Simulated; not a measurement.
# SiC (F-43m): Na_i (void), q = 0

One charge state (0) of a interstitial in SiC (F-43m), run in a cell of 54 host atoms with 1 Na put in.

Main program and level: unnamed code; plane-wave PAW DFT, r2SCAN; relaxation and single points of a defect supercell.

### 1. The structure

The cell holds 55 atoms: 27 Si, 27 C and 1 Na. Its edges and angles: a = 9.242 Å, b = 9.242 Å, c = 9.242 Å, α = 60.0°, β = 60.0°, γ = 60.0°. It derives from SiC (space group F-43m). Nearest the centre at fractional (0.250, 0.250, 0.917): Na55 at 0.00 Å, Si25 at 1.89 Å, Si7 at 1.89 Å, Si19 at 1.89 Å, Si29 at 1.89 Å, C20 at 2.18 Å, C8 at 2.18 Å, C2 at 2.18 Å.

The host's dielectric constants go in as inputs: 7.06 for the electrons alone, 10.43 with the ions, computed on the host (DFPT, PBEsol, on the r2SCAN cell), and a cell off the functional's own equilibrium shifts the ionic part.

The cell's shortest repeat is 9.2 Å.

Spin is on, and the cell's moment is fixed at 1 μB.

### 2. Relaxation, r2SCAN

Each atom starts 0.05 Å or so off its site in a random direction: a symmetric start keeps its symmetry, and would miss off-centre moves and Jahn–Teller distortions. Forces are taken on a 2×2×2 shifted mesh. The electron count is odd, so at least one spin is unpaired; this run locks the moment at 1 μB.

q0_M1.relax/input.yaml reads:

```yaml
crystal:
  lattice:
    - [0.0, 6.53488873, 6.53488873]
    - [6.53488873, 0.0, 6.53488873]
    - [6.53488873, 6.53488873, 0.0]
  atoms:
    - { symbol: Si, position: [0.0, 0.0, 0.0] }
    - { symbol: C, position: [0.08333333, 0.08333333, 0.08333333] }
    - { symbol: Si, position: [0.0, 0.0, 0.33333333] }
    - { symbol: C, position: [0.08333333, 0.08333333, 0.41666667] }
    - { symbol: Si, position: [0.0, 0.0, 0.66666667] }
    - { symbol: C, position: [0.08333333, 0.08333333, 0.75] }
    - { symbol: Si, position: [0.0, 0.33333333, 0.0] }
    - { symbol: C, position: [0.08333333, 0.41666667, 0.08333333] }
    - { symbol: Si, position: [0.0, 0.33333333, 0.33333333] }
    - { symbol: C, position: [0.08333333, 0.41666667, 0.41666667] }
    - { symbol: Si, position: [0.0, 0.33333333, 0.66666667] }
    - { symbol: C, position: [0.08333333, 0.41666667, 0.75] }
    - { symbol: Si, position: [0.0, 0.66666667, 0.0] }
    - { symbol: C, position: [0.08333333, 0.75, 0.08333333] }
    - { symbol: Si, position: [0.0, 0.66666667, 0.33333333] }
    - { symbol: C, position: [0.08333333, 0.75, 0.41666667] }
    - { symbol: Si, position: [0.0, 0.66666667, 0.66666667] }
    - { symbol: C, position: [0.08333333, 0.75, 0.75] }
    - { symbol: Si, position: [0.33333333, 0.0, 0.0] }
    - { symbol: C, position: [0.41666667, 0.08333333, 0.08333333] }
    - { symbol: Si, position: [0.33333333, 0.0, 0.33333333] }
    - { symbol: C, position: [0.41666667, 0.08333333, 0.41666667] }
    - { symbol: Si, position: [0.33333333, 0.0, 0.66666667] }
    - { symbol: C, position: [0.41666667, 0.08333333, 0.75] }
    - { symbol: Si, position: [0.33333333, 0.33333333, 0.0] }
    - { symbol: C, position: [0.41666667, 0.41666667, 0.08333333] }
    - { symbol: Si, position: [0.33333333, 0.33333333, 0.33333333] }
    - { symbol: C, position: [0.41666667, 0.41666667, 0.41666667] }
    - { symbol: Si, position: [0.33333333, 0.33333333, 0.66666667] }
    - { symbol: C, position: [0.41666667, 0.41666667, 0.75] }
    - { symbol: Si, position: [0.33333333, 0.66666667, 0.0] }
    - { symbol: C, position: [0.41666667, 0.75, 0.08333333] }
    - { symbol: Si, position: [0.33333333, 0.66666667, 0.33333333] }
    - { symbol: C, position: [0.41666667, 0.75, 0.41666667] }
    - { symbol: Si, position: [0.33333333, 0.66666667, 0.66666667] }
    - { symbol: C, position: [0.41666667, 0.75, 0.75] }
    - { symbol: Si, position: [0.66666667, 0.0, 0.0] }
    - { symbol: C, position: [0.75, 0.08333333, 0.08333333] }
    - { symbol: Si, position: [0.66666667, 0.0, 0.33333333] }
    - { symbol: C, position: [0.75, 0.08333333, 0.41666667] }
    - { symbol: Si, position: [0.66666667, 0.0, 0.66666667] }
    - { symbol: C, position: [0.75, 0.08333333, 0.75] }
    - { symbol: Si, position: [0.66666667, 0.33333333, 0.0] }
    - { symbol: C, position: [0.75, 0.41666667, 0.08333333] }
    - { symbol: Si, position: [0.66666667, 0.33333333, 0.33333333] }
    - { symbol: C, position: [0.75, 0.41666667, 0.41666667] }
    - { symbol: Si, position: [0.66666667, 0.33333333, 0.66666667] }
    - { symbol: C, position: [0.75, 0.41666667, 0.75] }
    - { symbol: Si, position: [0.66666667, 0.66666667, 0.0] }
    - { symbol: C, position: [0.75, 0.75, 0.08333333] }
    - { symbol: Si, position: [0.66666667, 0.66666667, 0.33333333] }
    - { symbol: C, position: [0.75, 0.75, 0.41666667] }
    - { symbol: Si, position: [0.66666667, 0.66666667, 0.66666667] }
    - { symbol: C, position: [0.75, 0.75, 0.75] }
    - { symbol: Na, position: [0.25, 0.25, 0.916667] }
  host:
    repeats: [3, 3, 3]
    atoms:
      - { symbol: Si, position: [0.0, 0.0, 0.0] }
      - { symbol: C, position: [0.25, 0.25, 0.25] }
basis:
  ecutwfc: 500
  xc_grid: 2
hamiltonian:
  xc: r2scan
  pseudopotentials: { kind: paw, paw: { folder: soft_1 } }
kpoints:
  mp_grid: { grid: [2, 2, 2], shift: [0.5, 0.5, 0.5] }
magnetization:
  spin_polarized: true
  initial_magnetization: 1
  spin_locking: { lock_magnetization: hard }
scf:
  occupations: { method: fixed }
  max_iter: 100
output:
  forces: true
  charged_corrections:
    epsilon: 7.06
    static_epsilon: 10.43
    defect_position: [0.25, 0.25, 0.916667]
relax:
  f_tol: 0.02
  max_steps: 80
  random_displacement: { amplitude: 0.05, seed: 2692 }
checkpoint:
  write: "../q0_M1.relax.run"
  compress: false
  write_wavefunctions: true
  write_every: 100000
```

Run with:

```console
$ dft run input.yaml --threads 4 --pin off --max-ram 7536MiB --backend cpu --events-out ev --progress --plain --runs-dir out
```

Numbers of over 12 decimals in the logs are rounded to 6 here.

The program printed:

```text
[... repeated set-up lines and file paths are left out, and long positions are rounded to six places ...]
Warning: This run holds its total moment fixed (magnetization.spin_locking.lock_magnetization: hard) and mixes its density by anderson or broyden (scf.mixing.algorithm, typed or taken by auto). [...]
Engine: dft, aarch64-unknown-linux-gnu
Pseudopotentials: kind: paw
Pseudopotential: Si, paw, valence charge 4, recommended cutoff 500 eV (meta_gga), soft_1/Si.paw
Pseudopotential: C, paw, valence charge 4, recommended cutoff 500 eV (meta_gga), soft_1/C.paw
Pseudopotential: Na, paw, valence charge 9, recommended cutoff 500 eV (meta_gga), soft_1/Na.paw
Functional definition: r2SCAN
  parameter k0 = 0.174
  parameter k1 = 0.065
  parameter a1 = 4.9479
  exchange = r2scan_x(k0 = k0, k1 = k1, a1 = a1)
  correlation = r2scan_c
Crystal: 55 atoms, lattice volume = 558.142 Å³
Basis set: ecut = 500 eV, 14163 PW (Γ), exchange–correlation on 144×144×144 points (8 copies of the dense FFT grid, shifted against one another)
Bands: 168, of which v1, the nominal top of the filled ones, is band 113 counted from 1 (112 counted from 0)
Symmetry: 1 space group operations
k-points: 4 of 8 (time reversal used)
Non-local potential: Si, projectors of the file, l = 0: 2, l = 1: 2, l = 2: 1
Non-local potential: C, projectors of the file, l = 0: 2, l = 1: 2, l = 2: 1
Non-local potential: Na, projectors of the file, l = 0: 3, l = 1: 2, l = 2: 1
PAW form: soft (Blöchl's): semilocal exchange-correlation on the pseudo side does not see the compensation charge
PAW frozen core: Si, regenerated for the run's functional (the file was generated under x = pbe(κ = 0.804, μ = 0.219515), c = pbe(β = 0.066725))
PAW frozen core: C, regenerated for the run's functional (the file was generated under x = pbe(κ = 0.804, μ = 0.219515), c = pbe(β = 0.066725))
PAW frozen core: Na, regenerated for the run's functional (the file was generated under x = pbe(κ = 0.804, μ = 0.219515), c = pbe(β = 0.066725))
PAW one-centre angular grid: Si, 302 points (default); XC on 160 Gauss nodes
PAW one-centre angular grid: C, 302 points (default); XC on 219 of its mesh's 2255 points in the sphere
PAW one-centre angular grid: Na, 302 points (default); XC on 317 of its mesh's 2451 points in the sphere
Initial density: superposition of atomic densities (chi_scale 0.1, normalization cell, long waves kept (reshape's long-wave potential 0.17 eV rms))
Starting moments: Σ|m| = 1 μB on 55 of 55 sites
Initial wavefunctions: pseudopotential atomic-orbital guess
Functional: x = r2scan, c = r2scan; τ floored in thin density (d = 2e-4 eV/Å³)
SCF iter   1: F=—  HF=-25578.117482 eV  |F-HF|=—  |Δ(HF+E_count)|=         —  Δρ=7.27e-2 (↑7.14e-2 ↓7.27e-2)  dr2=1.47e2  dr2_τ=3.77e0  dr2_m=5.25e-3  M=1.000 μB ∫|m|=1.000 μB  β_m=1.20  ethr=3.10e-3  ⟨swp⟩=5.0  Hψ=4656  notcnv=0  defer=407
preconditioner: auto → Resta (q_TF=auto, 2.345 Å⁻¹)  ε∞=3.8  [insulator: Δε(μ)=0.120 eV  Ē_g=13.729 eV  n_scr=112 (ndim 8)  ℏωp=23.2 eV  f_vac=0.000  ε∞_Penn≈3.8]
spin=Collinear: Resta preconditioning applied to the charge; magnetization (m = ρ↑ − ρ↓) channel mixes plain (no charge-response kernel on spin).
SCF iter   2: F=—  HF=-25549.929703 eV  |F-HF|=—  |Δ(HF+E_count)|=    2.82e1  Δρ=4.25e-2 (↑4.23e-2 ↓4.25e-2)  dr2=4.96e1  dr2_τ=1.91e-1  dr2_m=1.39e-4  M=1.000 μB ∫|m|=1.019 μB  β_m=1.20  ethr=3.10e-3  ⟨swp⟩=3.0  Hψ=2339  notcnv=0  defer=424  κ⁻¹=1.0e0(r=1)
SCF iter   3: F=—  HF=-25540.199633 eV  |F-HF|=—  |Δ(HF+E_count)|=    9.73e0  Δρ=1.58e-2 (↑1.58e-2 ↓1.58e-2)  dr2=3.99e0  dr2_τ=1.85e-2  dr2_m=1.30e-4  M=1.000 μB ∫|m|=1.055 μB  β_m=1.20  ethr=3.10e-3  ⟨swp⟩=3.0  Hψ=2126  notcnv=0  defer=409  κ⁻¹=6.3e-2(r=2)
SCF iter   4: F=—  HF=-25540.553195 eV  |F-HF|=—  |Δ(HF+E_count)|=   3.54e-1  Δρ=1.05e-2 (↑1.05e-2 ↓1.04e-2)  dr2=1.38e0  dr2_τ=7.56e-3  dr2_m=3.95e-5  M=1.000 μB ∫|m|=1.048 μB  β_m=1.20  ethr=1.77e-3  ⟨swp⟩=2.9  Hψ=1968  notcnv=0  defer=424  κ⁻¹=3.6e-3(r=3)
SCF iter   5: F=—  HF=-25540.772541 eV  |F-HF|=—  |Δ(HF+E_count)|=   2.19e-1  Δρ=1.28e-3 (↑1.28e-3 ↓1.21e-3)  dr2=3.17e-2  dr2_τ=4.75e-4  dr2_m=1.50e-4  M=1.000 μB ∫|m|=1.039 μB  β_m=1.20  ethr=6.15e-4  ⟨swp⟩=3.0  Hψ=1837  notcnv=0  defer=425  κ⁻¹=1.8e-4(r=4)
SCF iter   6: F=—  HF=-25540.779441 eV  |F-HF|=—  |Δ(HF+E_count)|=   6.90e-3  Δρ=7.35e-4 (↑6.88e-4 ↓7.35e-4)  dr2=9.47e-3  dr2_τ=5.35e-5  dr2_m=4.63e-5  M=1.000 μB ∫|m|=1.040 μB  β_m=1.20  ethr=1.41e-5  ⟨swp⟩=2.4  Hψ=1616  notcnv=0  defer=428  κ⁻¹=4.1e-5(r=5)
SCF iter   7: F=—  HF=-25540.780093 eV  |F-HF|=—  |Δ(HF+E_count)|=   6.51e-4  Δρ=3.02e-4 (↑3.02e-4 ↓2.98e-4)  dr2=1.04e-3  dr2_τ=7.40e-6  dr2_m=9.32e-6  M=1.000 μB ∫|m|=1.040 μB  β_m=1.20  ethr=4.21e-6  ⟨swp⟩=3.0  Hψ=2247  notcnv=0  defer=428  κ⁻¹=1.0e-5(r=6)
SCF iter   8: F=—  HF=-25540.780523 eV  |F-HF|=—  |Δ(HF+E_count)|=   4.31e-4  Δρ=1.58e-4 (↑1.58e-4 ↓1.57e-4)  dr2=3.60e-4  dr2_τ=2.87e-6  dr2_m=8.67e-7  M=1.000 μB ∫|m|=1.040 μB  β_m=1.20  ethr=4.63e-7  ⟨swp⟩=2.2  Hψ=1789  notcnv=0  defer=428  κ⁻¹=1.9e-6(r=7)
SCF iter   9: F=—  HF=-25540.780667 eV  |F-HF|=—  |Δ(HF+E_count)|=   1.44e-4  Δρ=3.66e-5 (↑3.66e-5 ↓3.29e-5)  dr2=1.90e-5  dr2_τ=1.07e-7  dr2_m=9.86e-7  M=1.000 μB ∫|m|=1.040 μB  β_m=1.20  ethr=1.60e-7  ⟨swp⟩=2.0  Hψ=1850  notcnv=0  defer=428  κ⁻¹=3.0e-7(r=8)
SCF iter  10: F=—  HF=-25540.780676 eV  |F-HF|=—  |Δ(HF+E_count)|=   8.45e-6  Δρ=1.73e-5 (↑1.68e-5 ↓1.73e-5)  dr2=5.64e-6  dr2_τ=2.85e-8  dr2_m=3.69e-8  M=1.000 μB ∫|m|=1.040 μB  β_m=1.20  ethr=4.44e-9  ⟨swp⟩=4.0  Hψ=3613  notcnv=0  κ⁻¹=7.6e-8(r=8)
SCF iter  11: F=—  HF=-25540.780675 eV  |F-HF|=—  |Δ(HF+E_count)|=   6.22e-7  Δρ=6.58e-6 (↑6.58e-6 ↓6.56e-6)  dr2=6.20e-7  dr2_τ=5.32e-9  dr2_m=2.46e-8  M=1.000 μB ∫|m|=1.040 μB  β_m=1.20  ethr=2.51e-9  ⟨swp⟩=3.0  Hψ=3176  notcnv=0  κ⁻¹=1.6e-7(r=8)
SCF iter  12: F=-25540.780675 eV  HF=-25540.780675 eV  |F-HF|=9.86e-8  |Δ(HF+E_count)|=   1.68e-7  Δρ=4.11e-6 (↑4.11e-6 ↓4.00e-6)  dr2=2.64e-7  dr2_τ=1.82e-9  dr2_m=1.05e-9  M=1.000 μB ∫|m|=1.040 μB  ethr=2.76e-10  ⟨swp⟩=2.1  Hψ=2295  notcnv=0
SCF 1 converged in 12 iterations: F = -25540.780675 eV  dr2 = 2.64e-7
  greatest PAW one-centre occupation: 1.007 electrons in one spin orbital (limit 2), on the Na atom at site 54 (counted from 0), in its partial waves of l = 1
relax step   1: F+E_penalty+E_count = -25540.78067526 eV  Δ(F+E_penalty+E_count) = +0.000e0 eV  max|allowed force component| = 6.189e0 eV/Å  Δτ_max = 0.0000 Å  (12 SCF iters, dr2 threshold 1.00e-5 eV, accepted)
[... the SCF cycles and remarks between the steps are left out from here to the last step ...]
relax step   2: F+E_penalty+E_count = -25545.08877468 eV  Δ(F+E_penalty+E_count) = -4.308e0 eV  max|allowed force component| = 2.434e0 eV/Å  Δτ_max = 0.1549 Å  (7 SCF iters, dr2 threshold 1.00e-4 eV, accepted)
relax step   3: F+E_penalty+E_count = -25546.07075479 eV  Δ(F+E_penalty+E_count) = -9.820e-1 eV  max|allowed force component| = 8.733e-2 eV/Å  Δτ_max = 0.0898 Å  (7 SCF iters, dr2 threshold 1.00e-4 eV, accepted)
relax step   4: F+E_penalty+E_count = -25546.06750409 eV  Δ(F+E_penalty+E_count) = +3.251e-3 eV  max|allowed force component| = 1.437e-1 eV/Å  Δτ_max = 0.0156 Å  (8 SCF iters, dr2 threshold 4.77e-7 eV, rejected (line search))
relax step   5: F+E_penalty+E_count = -25546.07375545 eV  Δ(F+E_penalty+E_count) = -3.001e-3 eV  max|allowed force component| = 2.169e-2 eV/Å  Δτ_max = 0.0043 Å  (8 SCF iters, accepted)
relax step   6: F+E_penalty+E_count = -25546.07382039 eV  Δ(F+E_penalty+E_count) = -6.494e-5 eV  max|allowed force component| = 9.460e-3 eV/Å  Δτ_max = 0.0026 Å  (6 SCF iters, accepted)
SCF iter   1: F=—  HF=-25546.073846 eV  |F-HF|=—  |Δ(HF+E_count)|=         —  Δρ=1.99e-5 (↑1.93e-5 ↓1.99e-5)  dr2=7.93e-6  dr2_τ=1.36e-6  dr2_m=9.26e-9  M=1.000 μB ∫|m|=1.039 μB  β_m=1.20  ethr=3.96e-8  ⟨swp⟩=4.5  Hψ=2640  notcnv=0  defer=428
SCF iter   2: F=—  HF=-25546.073847 eV  |F-HF|=—  |Δ(HF+E_count)|=   9.09e-7  Δρ=1.45e-5 (↑1.44e-5 ↓1.45e-5)  dr2=4.30e-6  dr2_τ=6.32e-9  dr2_m=3.42e-10  M=1.000 μB ∫|m|=1.039 μB  β_m=1.20  ethr=3.53e-9  ⟨swp⟩=2.0  Hψ=1894  notcnv=0  defer=428  κ⁻¹=1.0e0(r=1)
SCF iter   3: F=—  HF=-25546.073846 eV  |F-HF|=—  |Δ(HF+E_count)|=   6.55e-7  Δρ=5.74e-6 (↑5.72e-6 ↓5.74e-6)  dr2=6.21e-7  dr2_τ=2.42e-9  dr2_m=1.81e-10  M=1.000 μB ∫|m|=1.039 μB  β_m=1.20  ethr=1.91e-9  ⟨swp⟩=2.0  Hψ=1518  notcnv=0  defer=428  κ⁻¹=2.8e-1(r=2)
SCF iter   4: F=—  HF=-25546.073846 eV  |F-HF|=—  |Δ(HF+E_count)|=   7.19e-9  Δρ=2.41e-6 (↑2.41e-6 ↓2.40e-6)  dr2=1.10e-7  dr2_τ=4.70e-10  dr2_m=3.74e-11  M=1.000 μB ∫|m|=1.039 μB  β_m=1.20  ethr=2.76e-10  ⟨swp⟩=2.0  Hψ=1617  notcnv=0  defer=428  κ⁻¹=1.0e-2(r=3)
SCF iter   5: F=-25546.073846 eV  HF=-25546.073846 eV  |F-HF|=2.76e-9  |Δ(HF+E_count)|=   2.04e-8  Δρ=8.58e-7 (↑8.40e-7 ↓8.58e-7)  dr2=1.07e-8  dr2_τ=5.34e-11  dr2_m=2.39e-11  M=1.000 μB ∫|m|=1.039 μB  ethr=4.44e-11  ⟨swp⟩=4.0  Hψ=3540  notcnv=0
SCF 7 converged in 5 iterations: F = -25546.073846 eV  dr2 = 1.07e-8
relax step   7: F+E_penalty+E_count = -25546.07384608 eV  Δ(F+E_penalty+E_count) = -2.569e-5 eV  max|allowed force component| = 3.647e-3 eV/Å  Δτ_max = 0.0007 Å  (5 SCF iters, accepted)
NSCF: frozen V_eff on 4 k-points
the band table was solved once a step of the walk had ended and its energy, with any forces and stress, was formed, with the checks that follow a solve (7915 applications of the Hamiltonian). They found nothing against the state; [...]
iter 1 solved again at ethr=4.78e-12 eV; its pass at ethr=3.10e-3 eV (dr2=1.07e-8 eV) is discarded
SCF iter   1: F=—  HF=-25546.073846 eV  |F-HF|=—  |Δ(HF+E_count)|=         —  Δρ=8.58e-7 (↑8.40e-7 ↓8.58e-7)  dr2=1.07e-8  dr2_τ=5.35e-11  dr2_m=2.38e-11  M=1.000 μB ∫|m|=1.039 μB  β_m=1.20  ethr=4.78e-12  ⟨swp⟩=1.0  Hψ=3760  notcnv=0
SCF iter   2: F=-25546.073846 eV  HF=-25546.073846 eV  |F-HF|=1.87e-9  |Δ(HF+E_count)|=   1.64e-9  Δρ=6.37e-7 (↑6.34e-7 ↓6.37e-7)  dr2=6.08e-9  dr2_τ=2.66e-11  dr2_m=1.28e-12  M=1.000 μB ∫|m|=1.039 μB  ethr=4.77e-12  ⟨swp⟩=2.0  Hψ=2244  notcnv=0
SCF 8 converged in 2 iterations: F = -25546.073846 eV  dr2 = 6.08e-9
NSCF: frozen V_eff on 4 k-points
the band table was solved once a step of the walk had ended and its energy, with any forces and stress, was formed, with the checks that follow a solve (4964 applications of the Hamiltonian). They found nothing against the state; [...]
SCF converged after 2 iterations
Stability not checked: this state was not tested for a lower state beside it, because the mixer in use, unlike msr1, does not test its closes by its own steps (another_mixer; see scf.mixing.algorithm and scf.lower_state_search)
Magnetization: 1.0000 μB (113.0000 up, 112.0000 down)
Absolute magnetization: 1.0434 μB (∫|ρ↑−ρ↓|, with the PAW one-centre terms)
Spin contamination: 0.0009 ħ² per cell (⟨S²⟩ above its minimum at these occupations)
Per-site moments (μB) at R_I (Å): [(0.00412863, 0.775406), (0.00339291, 0.774737), (0.00412684, 0.774737), [... 52 left out ...]
Free energy (F): -25546.073846 eV
Harris-Foulkes:  -25546.073846 eV  (|F-HF|=1.87e-9)
Internal energy: -25546.073846 eV  (E = F + TS)
E sigma→0 (E₀):  -25546.073846 eV
Fermi energy:    12.022719 (↑ 12.209226, ↓ 9.516724) eV
--- Per-component energies (eV) ---
  E_band       = 561.363199
  E_kinetic    = 3747.128703
  E_local      = -4217.892128  (includes V_loc(G=0)·N_el)
  E_nonlocal   = 1475.159345
  E_hartree    = 1506.782716
  E_xc         = -2781.556829
  E_vxc        = -3243.478052  (∫ρ·V_xc dr)
  E_paw        = -17036.815428  (= ΣΔE_a)
  E_vpaw       = -365.436328  (= ΣTr[D̂ρ^β])
  E_aug_tail   = 0.000377  (compensation charges beyond the density's cutoff)
  E_vtau       = 152.315736  (kinetic-family band-sum trace: ∫τ·v_τ [+ j·A + Jᵃ·Aᵃ] dr)
  E_ewald      = -8236.121747
  E_core_change = -2.758856  (= ΣΔE_core)
  E_smearing   = -0.000000  (= −TS)
  E_closure    = 0.000000  (closes the sum)
  Σ components = -25546.073846   (vs F -25546.073846, Δ=0.00e0)
--- Forces (eV/Å), atoms counted from 1 ---
  atom   1  Si    -0.00005412    -0.00037082     0.00033314
  atom   2  C     -0.00039857     0.00039730     0.00052654
  [... 4 atoms left out ...]
  atom   7  Si     0.00192370     0.00020213     0.00073396
  atom   8  C      0.00018131    -0.00032261    -0.00001656
  [... 10 atoms left out ...]
  atom  19  Si     0.00053494     0.00105150    -0.00011912
  atom  20  C      0.00024193    -0.00008426     0.00011930
  [... 3 atoms left out ...]
  atom  24  C      0.00026808    -0.00042418     0.00042324
  atom  25  Si    -0.00124177    -0.00044274     0.00067429
  [... 3 atoms left out ...]
  atom  29  Si     0.00139427     0.00021421     0.00069252
  atom  30  C      0.00053180     0.00045724     0.00009720
  [... 24 atoms left out ...]
  atom  55  Na    -0.00362154    -0.00072179    -0.00161021
  max |Σ_I F_I| component: 1.11e-3 eV/Å
--- Band table (eV; the first three rows and the last of 8) ---
  k-point 0 ↑: bands = ["-44.9045", "-15.5535", "-15.5522", "-15.5520", [... 160 left out ...] "18.5336", "18.5505", "18.5510", "18.7854"]
  k-point 1 ↑: bands = ["-44.9045", "-15.5535", "-15.5522", "-15.5520", [... 160 left out ...] "18.3041", "18.3302", "18.3620", "18.4919"]
  [... further k-points left out ...]
--- Relaxed structure (7 steps of the walk, 6 accepted, 0 SCFs on fresh bases) ---
  F+E_penalty+E_count = -25546.07384608 eV   max|allowed force component| = 3.647e-3 eV/Å
  atoms:
    - { symbol: Si, position: [-0.000794, -0.000471, -0.000555] }
    - { symbol: C, position: [0.080877, 0.081251, 0.085150] }
    [... 4 atoms left out ...]
    - { symbol: Si, position: [-0.027391, 0.342997, 0.008054] }
    - { symbol: C, position: [0.081083, 0.418666, 0.085275] }
    [... 10 atoms left out ...]
    - { symbol: Si, position: [0.341453, -0.027296, 0.009518] }
    - { symbol: C, position: [0.418666, 0.081169, 0.085188] }
    [... 3 atoms left out ...]
    - { symbol: C, position: [0.418550, 0.080958, 0.747774] }
    - { symbol: Si, position: [0.342173, 0.342263, 0.008802] }
    [... 3 atoms left out ...]
    - { symbol: Si, position: [0.342931, 0.341519, 0.639220] }
    - { symbol: C, position: [0.418585, 0.418743, 0.747691] }
    [... 24 atoms left out ...]
    - { symbol: Na, position: [0.249793, 0.249911, 0.916417] }
```

It took 6.6 min on 4 threads of Arm Neoverse V1, shared host; peak memory 3.3 GiB.

The steps of the relaxation:

```csv
step,energy less that of the first step (eV),largest force component (eV/Å)
1,0.0000,6.1891
2,-4.3081,2.4340
3,-5.2901,0.0873
4,-5.2868,0.1437
5,-5.2931,0.0217
6,-5.2931,0.0095
7,-5.2932,0.0036
```

Relaxation step 4 was tried and not accepted.

The atoms that moved most (Å, from the sites as typed, ahead of the random displacement, the mean shift of all atoms taken out):

```csv
atom,dx,dy,dz,length
Si25,0.119,0.118,0.118,0.205
Si7,0.118,-0.123,-0.114,0.205
Si29,-0.123,-0.113,0.118,0.205
Si19,-0.114,0.118,-0.123,0.205
C26,0.052,0.052,0.052,0.090
C44,0.051,-0.050,-0.052,0.089
C28,-0.050,-0.052,0.051,0.089
C32,-0.052,0.051,-0.050,0.088
```

The largest force component ends at 0.0036 eV/Å, within the tolerance of 0.02 eV/Å. The energy fell by 5.29 eV, counted from the randomly displaced start.

Neighbours of Na55 at the end:

| atom | distance (Å) |
| --- | --- |
| Si25 | 2.091 |
| Si7 | 2.092 |
| Si29 | 2.092 |
| Si19 | 2.092 |
| C12 | 2.206 |
| C2 | 2.206 |
| C24 | 2.206 |
| C8 | 2.206 |
| C30 | 2.206 |
| C20 | 2.206 |

[end of part 1 of 2]

[Logs are printed without paths, hosts, clocks, repeated set-up lines and the standing remarks that a program may print on its own settings, such as how far it seeks lower states.]

[Hosts, paths, dates, database ids (printed as entryN), source tags and the programs' standing remarks are cut or masked in the printed files.]

[A defect's name tells the site on which it was built; relaxed atoms can leave that site.]

[For some hosts the program warned that the k-mesh of the response run may be too coarse for force constants and the static dielectric constant; such warnings are not shown here.]
